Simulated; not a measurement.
# BP (F-43m): V_B, q = +1, part 2 of 2

Wanted: the geometry of V_B at charge +1 in BP (F-43m), and the states that it brings. We take a cell of 54 host atoms with 1 B taken out.

Plane-wave PAW DFT, r2SCAN; relaxation and single points of a defect supercell at fixed charge in a uniform background.

So far: Set-up; Geometry, r2SCAN.

**3. Single point on the relaxed structure**

Level of this step: plane-wave PAW DFT, r2SCAN; single point of a charged defect supercell on the structure relaxed with r2SCAN; PAW set soft_1.

This run also reports how far each state near the gap is spread.

Input file qp1.point/input.yaml:

```yaml
crystal:
  checkpoint: "../qp1.relax.run"
  host: checkpoint
total_charge: 1
basis:
  ecutwfc: 500
  xc_grid: 2
hamiltonian:
  xc: r2scan
  pseudopotentials: { kind: paw, paw: { folder: soft_1 } }
kpoints:
  mp_grid: { grid: [2, 2, 2], shift: [0.5, 0.5, 0.5] }
scf:
  occupations: { method: fixed }
  max_iter: 60
output:
  forces: true
  eigenvalues: true
  charged_corrections:
    epsilon: 9.31
    static_epsilon: 9.42
    defect_position: [0.666667, 0.333333, 0.666667]
  eigenstates: { localisation: true }
  populations: true
  band_densities: [{ bands: [v1, v1] }, { bands: [c1, c1] }]
  write_density: true
  write_potential: true
  volumetric_format: npy
checkpoint:
  read: "../qp1.relax.run"
  write: "../qp1.point.run"
  compress: false
  write_wavefunctions: false
  write_every: 100000
```

Run with:

```
$ dft run input.yaml --threads 4 --pin off --max-ram 7536MiB --backend cpu --events-out ev --progress --plain --runs-dir out
```

Numbers of over 12 decimals in the logs are rounded to 6 here.

Log:

```text
[...]
Warning: the atoms were moved onto the symmetric positions of the space group found under crystal.symmetry.tolerance 1.0e-5 (fractional; [...]
Warning: at least one further symmetry operation maps every atom of the structure, as the run holds it, onto an atom to within 2.36e-5 (fractional), and is not used: no operation is sought that the atoms, as the run holds them, miss by more than 2.00e-5, [...]
Warning: checkpoint.read: the run can stay near the saved state's solution: 35 site(s) moved relative to the saved geometry (max |Δs| = 8.358e-6 fractional); [...]
crystal.checkpoint: the structure is that of <dir>, a `relax` run, at its step 7: its result, under r2scan at a charge of 1 e; 53 atoms read, 0 with a starting moment; crystal.structure_sha256 for this input is
[...]
Crystal: 53 atoms, lattice volume = 575.102 Å³
Basis set: ecut = 500 eV, 14553 PW (Γ), exchange–correlation on 144×144×144 points (8 copies of the dense FFT grid, shifted against one another)
Bands: 159, of which v1, the nominal top of the filled ones, is band 106 counted from 1 (105 counted from 0)
Symmetry: 2 space group operations
[...]
k-points: 3 of 8 (time reversal used)
[...]
SCF iter   1: F=—  HF=-24597.799985 eV  |F-HF|=—  |Δ(HF+E_count)|=         —  Δρ=1.19e-6  dr2=7.64e-9  dr2_τ=3.56e-8  ethr=1.15e-7  ⟨swp⟩=4.7  Hψ=3123  notcnv=0  defer=153
eigensolver tolerance schedule: the retry pair's looser diagonalisation over-reported the residual by 31956.51 of it (diagonalisation noise at an unbounded share of the residual, at the tolerance the schedule requests for it); [...]
[...]
SCF iter   2: F=—  HF=-24597.799783 eV  |F-HF|=—  |Δ(HF+E_count)|=   2.02e-4  Δρ=6.65e-7  dr2=1.96e-9  dr2_τ=1.52e-10  ethr=3.60e-12  ⟨swp⟩=26.7  Hψ=5479  notcnv=0
SCF iter   3: F=-24597.799783 eV  HF=-24597.799783 eV  |F-HF|=4.47e-10  |Δ(HF+E_count)|=  8.84e-10  Δρ=3.66e-7  dr2=5.36e-10  dr2_τ=8.18e-12  ethr=1.00e-12  ⟨swp⟩=6.0  Hψ=2225  notcnv=0
SCF 1 converged in 3 iterations: F = -24597.799783 eV  dr2 = 5.36e-10
[...]
SCF converged after 3 iterations
Free energy (F): -24597.799783 eV
[...]
Internal energy: -24597.799783 eV  (E = F + TS)
E sigma→0 (E₀):  -24597.799783 eV
Fermi energy:    10.327634 eV
[...]
--- Forces (eV/Å), atoms counted from 1 ---
  atom   1  B      0.00011108    -0.00011034     0.00003851
  atom   2  P     -0.00024102     0.00285580    -0.00065312
  [... 2 atoms left out ...]
  atom   5  B     -0.00164080     0.00142767     0.00017964
  [... 3 atoms left out ...]
  atom   9  B     -0.00164080     0.00017964     0.00142767
  [... 12 atoms left out ...]
  atom  22  P      0.00035207    -0.00015320    -0.00015320
  [... 1 atom left out ...]
  atom  24  P      0.00076228     0.00169643    -0.00001678
  atom  25  B      0.00120648     0.00017519    -0.00139653
  [... 2 atoms left out ...]
  atom  28  P      0.00076228    -0.00001678     0.00169643
  [... 6 atoms left out ...]
  atom  35  B      0.00120648    -0.00139653     0.00017519
  [... 1 atom left out ...]
  atom  37  B      0.00027394     0.00115600    -0.00138720
  [... 2 atoms left out ...]
  atom  40  P     -0.00107553     0.00002209     0.00002209
  [... 9 atoms left out ...]
  atom  50  B      0.00027394    -0.00138720     0.00115600
  [... 3 atoms left out ...]
  max |Σ_I F_I| component: 3.61e-4 eV/Å
--- Charged-cell corrections in eV (Makov–Payne, q = +1.000 e, ε = 9.310 of the electrons, 9.420 with the ions) ---
[...]
E_corr1          = +0.268594  (monopole, q²α_M/2εL)
  F Makov-Payne    = n/a  (the rows are of the electrons' constant alone; dft place-levels tells what screens the charge)
[...]
--- Band table (eV) ---
[...]
[... further k-points left out ...]
--- Löwdin populations: 53 sites ---
  site symbol       q [e]
     0      B      3.7011
     1      P      4.1914
  [... 2 atoms left out ...]
     4      B      3.6755
  [... 3 atoms left out ...]
     8      B      3.6755
  [... 12 atoms left out ...]
    21      P      4.3956
  [... 1 atom left out ...]
    23      P      4.4227
    24      B      3.6755
  [... 2 atoms left out ...]
    27      P      4.4227
  [... 6 atoms left out ...]
    34      B      3.6755
  [... 1 atom left out ...]
    36      B      3.6755
  [... 2 atoms left out ...]
    39      P      4.4227
  [... 9 atoms left out ...]
    49      B      3.6755
  [... 3 atoms left out ...]
  spilling = 0.008819 (of n_electrons = 212.000000)
--- Band densities, each state counted as filled ---
  window                                       electrons  max residual (eV)  cut levels
  bands: [v1, v1]                               2.000000             3.3e-9           0
  bands: [c1, c1]                               2.000000             1.9e-4           1
```

Wall time 33 s (4 threads of Arm Neoverse V1, shared host); peak memory 2 GiB; 2.1 min of CPU time.

The column dr2 measures how far the density is from self-consistency, as an energy; F and HF (Harris–Foulkes) agree once it is small.

States next to the filling edge at the first k-point, on the run's own zero (eigenstates.tsv). The participation number counts the atoms that a state is spread over, of 53; bands count from 0.

| spin | band | energy (eV) | occupation | participation | largest share on | share |
| --- | --- | --- | --- | --- | --- | --- |
| both | 100 | 8.944 | 2.00 | 44.5 | P42 | 0.03 |
| both | 101 | 8.944 | 2.00 | 44.5 | P30 | 0.04 |
| both | 102 | 9.043 | 2.00 | 41.7 | P47 | 0.04 |
| both | 103 | 9.697 | 2.00 | 40.4 | P24 | 0.05 |
| both | 104 | 9.697 | 2.00 | 40.4 | P40 | 0.06 |
| both | 105 | 10.328 | 2.00 | 7.9 | P22 | 0.32 |
| both | 106 | 11.027 | 0.00 | 10.4 | P40 | 0.26 |
| both | 107 | 11.027 | 0.00 | 10.4 | P24 | 0.20 |
| both | 108 | 12.204 | 0.00 | 51.9 | P40 | 0.02 |
| both | 109 | 12.204 | 0.00 | 51.9 | P12 | 0.03 |
| both | 110 | 12.226 | 0.00 | 51.6 | P14 | 0.03 |

Under r2SCAN at the first k-point of a 2×2×2 shifted mesh, the highest filled state is spread over 8 of 53 atoms, and the lowest empty one, 0.70 eV above it, is spread over 10 of 53 atoms.

Löwdin populations of the atoms near the centre, and their excess over far atoms of the same element, which can also hold differences between inequivalent host sites (the log counts sites from 0):

| atom | distance from the centre (Å) | electrons | excess |
| --- | --- | --- | --- |
| P40 | 1.89 | 4.423 | 0.228 |
| P28 | 1.89 | 4.423 | 0.228 |
| P24 | 1.89 | 4.423 | 0.228 |
| P22 | 1.93 | 4.396 | 0.201 |
| B9 | 3.09 | 3.676 | -0.026 |
| B50 | 3.09 | 3.676 | -0.026 |
| B5 | 3.09 | 3.676 | -0.026 |
| B35 | 3.09 | 3.676 | -0.026 |

Smooth density of the highest filled band in the ac plane at fractional y = 0.333, through the centre, with atoms of B within 0.45 Å of it.

Values in Å⁻³, 13 rows by 16 columns, each cell a mean:
```
0.004 0.003 0.002 0.003 0.008 0.006 0.007 0.006 0.006 0.011 0.015 0.007 0.004 0.002 0.005 0.009
0.002 0.000 0.001 0.001 0.003 0.003 0.001 0.006 0.026 0.035 0.017 0.004 0.002 0.002 0.002 0.004
0.001 0.000 0.000 0.002 0.003 0.001 0.000 0.004 0.022 0.052 0.039 0.010 0.002 0.001 0.002 0.003
0.009 0.006 0.003 0.005 0.007 0.005 0.004 0.005 0.009 0.012 0.014 0.011 0.010 0.004 0.003 0.006
0.011 0.017 0.013 0.013 0.017 0.009 0.014 0.012 0.033 0.035 0.011 0.010 0.033 0.036 0.011 0.015
0.009 0.006 0.011 0.012 0.012 0.006 0.006 0.010 0.018 0.055 0.037 0.011 0.029 0.058 0.019 0.010
0.008 0.003 0.002 0.003 0.004 0.002 0.001 0.005 0.008 0.014 0.021 0.008 0.006 0.017 0.010 0.006
0.011 0.004 0.001 0.001 0.002 0.002 0.001 0.001 0.004 0.010 0.013 0.005 0.001 0.001 0.001 0.008
0.008 0.005 0.002 0.002 0.004 0.003 0.002 0.001 0.003 0.007 0.010 0.006 0.002 0.001 0.004 0.007
0.005 0.006 0.010 0.007 0.005 0.004 0.002 0.002 0.006 0.014 0.016 0.008 0.003 0.002 0.004 0.007
0.001 0.002 0.009 0.014 0.007 0.002 0.001 0.001 0.006 0.014 0.012 0.004 0.001 0.001 0.001 0.002
0.002 0.000 0.002 0.006 0.007 0.004 0.003 0.002 0.003 0.010 0.016 0.006 0.001 0.000 0.001 0.003
0.007 0.003 0.001 0.002 0.006 0.007 0.011 0.008 0.007 0.008 0.013 0.011 0.002 0.001 0.002 0.003
```
Columns run along a (9.3 Å), rows up along c (9.3 Å). Atoms in or near the plane, at fractional coordinates: B at (0.00, 0.00), B at (0.00, 0.33), B at (0.00, 0.67), B at (0.33, 0.00), B at (0.33, 0.33), B at (0.33, 0.67), B at (0.67, 0.00), B at (0.67, 0.33).

Smooth density of the lowest empty band in the ac plane at fractional y = 0.333, through the centre, with atoms of B within 0.45 Å of it.

Values in Å⁻³, 13 rows by 16 columns, each cell a mean:
```
0.00 0.00 0.00 0.00 0.01 0.01 0.01 0.01 0.01 0.01 0.02 0.01 0.00 0.00 0.00 0.00
0.00 0.00 0.00 0.00 0.00 0.00 0.00 0.01 0.02 0.03 0.01 0.00 0.00 0.00 0.00 0.00
0.00 0.00 0.00 0.00 0.01 0.00 0.00 0.00 0.02 0.04 0.03 0.01 0.00 0.00 0.00 0.00
0.01 0.01 0.00 0.01 0.01 0.01 0.00 0.01 0.02 0.01 0.01 0.01 0.01 0.00 0.01 0.01
0.02 0.02 0.01 0.02 0.03 0.02 0.01 0.01 0.07 0.08 0.02 0.01 0.03 0.03 0.01 0.02
0.01 0.01 0.01 0.01 0.02 0.01 0.01 0.01 0.03 0.12 0.09 0.02 0.02 0.05 0.01 0.01
0.01 0.00 0.00 0.00 0.00 0.00 0.00 0.01 0.01 0.02 0.03 0.02 0.01 0.01 0.01 0.01
0.00 0.00 0.00 0.00 0.00 0.00 0.00 0.00 0.01 0.01 0.01 0.00 0.00 0.00 0.00 0.01
0.01 0.01 0.00 0.00 0.00 0.00 0.00 0.00 0.01 0.01 0.02 0.01 0.01 0.00 0.00 0.01
0.01 0.01 0.01 0.00 0.00 0.00 0.00 0.00 0.01 0.03 0.03 0.01 0.00 0.00 0.00 0.00
0.00 0.00 0.01 0.01 0.01 0.00 0.00 0.00 0.01 0.01 0.02 0.01 0.00 0.00 0.00 0.00
0.00 0.00 0.00 0.01 0.01 0.00 0.00 0.00 0.00 0.01 0.02 0.01 0.00 0.00 0.00 0.00
0.00 0.00 0.00 0.00 0.01 0.01 0.00 0.00 0.01 0.01 0.02 0.01 0.00 0.00 0.00 0.00
```
Columns run along a (9.3 Å), rows up along c (9.3 Å). Atoms in or near the plane, at fractional coordinates: B at (0.00, 0.00), B at (0.00, 0.33), B at (0.00, 0.67), B at (0.33, 0.00), B at (0.33, 0.33), B at (0.33, 0.67), B at (0.67, 0.00), B at (0.67, 0.33).

Valence density in the ac plane at fractional y = 0.333, through the centre, with atoms of B within 0.45 Å of it. It is the smooth field of the valence electrons, not physical close to the nuclei.

Ten even steps from '_' (0.08 e/Å³) to '@' (0.81 e/Å³), each cell a mean:
```
##@@@@##****##@@%%**@@%%##++**%%@@####@@%%****##@@@@
####%%%%%%##%%@@%%####%%@@%%##%%@@%%##%%%%%%####@@%%
==--==++##****##**==--==**########++==--==**##**##**
--....::==**####++::....::++******==::....--++####**
--..____..==%%%%**::______..--====--..____..--**@@##
++::______::**@@%%==..______....::..________..++%%@@
##==::....::++%%%%##--..__________________..::==##@@
++##++------++##****##++--::..________....::--++##**
##%%%%##****##@@%%##@@%%##**==::..____..--==**##@@@@
######%%%%####%%%%####%%%%%%**++--..__..--++##%%@@%%
==----++##****##++==--==**####**++::____::++######**
--....::==**####++::....::==##%%**--..____::**%%##++
--..____..==%%%%**::______::++%%%%==..____..--##@@##
++::______::**@@%%==..____..--##@@##--______::++%%@@
##==::....::++%%%%##--......--**@@%%++--......==##%%
++##++------**%%****##++----==**##++##**==----++##**
##%%%%##****##@@%%##@@%%##****%%@@####@@%%****##@@@@
##**##%%%%##%%@@%%####%%%%####%%%%######%%%%####@@@@
==----++####**##**==--==**##**####++----==**##**##**
--......--**####++::....::==####**==......--++####**
--..____..==##%%++::______::++%%##==..____..--**%%##
++::______::++%%##==..____..--##@@**--______..++%%@@
##==::....::++%%%%##--..__..--**@@%%++::..__..==##@@
++##**------**%%****##==----==####++##**==----++####
```
Columns run along a (9.3 Å), rows up along c (9.3 Å). Atoms in or near the plane, at fractional coordinates: B at (0.00, 0.00), B at (0.00, 0.33), B at (0.00, 0.67), B at (0.33, 0.00), B at (0.33, 0.33), B at (0.33, 0.67), B at (0.67, 0.00), B at (0.67, 0.33).

From the caveats of place-levels on the r2SCAN run of this state at a 2×2×2 shifted mesh, each cut to its opening words:

- charge +1: it parts from the run at its places by a charge that spreads by about 1.5 Å along one vector (1.3 Å or more is wide), by its potential at epsilon 9.31, taken [...]
- charge +1: its alignment with the host at atomic sites is doubtful: the mean over the far sites moves by -0.1962 eV from their farther parts to their nearer, more than [...]

**4. What came out**

| Quantity | Value |
| --- | --- |
| charge | +1 |
| total moment | none, the run has no spin polarisation |
| energy gained in the first finished relaxation of this state as set up | 1.71 eV, from the randomly displaced start |
| largest displacement from the ideal sites | 0.03 Å |
| atoms nearest to the centre | P 1.89, P 1.89, P 1.89, P 1.93, B 3.09, B 3.09, B 3.09, B 3.09, B 3.09, B 3.09, B 3.09, B 3.10, B 3.10, B 3.10 Å |
| highest filled state at the first k-point | spread over 8 of 53 atoms |
| lowest empty state at the first k-point | 0.70 eV above it, spread over 10 of 53 atoms |

What this shows: At charge +1 the cell relaxes by 1.71 eV from its start (a figure that depends in part on that start) in its first finished relaxation; after the last one (r2SCAN) atoms stand up to 0.03 Å from the ideal sites; at the first k-point the highest filled state is spread over 8 of 53 atoms and the lowest empty one lies 0.70 eV above it. place-levels (r2SCAN) holds charge +1 at 0 μB (lowest) and 2 μB (0.50 eV over the lowest), and puts (+1/0) at 0.17 eV above the valence top, with a gap of 1.27 eV. The energy fell by 1.709 eV from the randomly displaced start; against the sites as typed, P22 ends farthest off, by 0.03 Å. Against a neutral run at the same places, place-levels reads the difference in charge as wide (1.45 Å where it is widest against the cell, wide from 1.32 Å); the carrier so read can be that of either run. Keep in mind: r2SCAN makes the gap too small and tends to spread out bound carriers.

[Logs are printed without paths, hosts, clocks, repeated set-up lines and the standing remarks that a program may print on its own settings, such as how far it seeks lower states.]

[Hosts, paths, dates, database ids (printed as entryN), source tags and the programs' standing remarks are cut or masked in the printed files.]

[A defect's name tells the site on which it was built; relaxed atoms can leave that site.]

[For some hosts the program warned that the k-mesh of the response run may be too coarse for force constants and the static dielectric constant; such warnings are not shown here.]
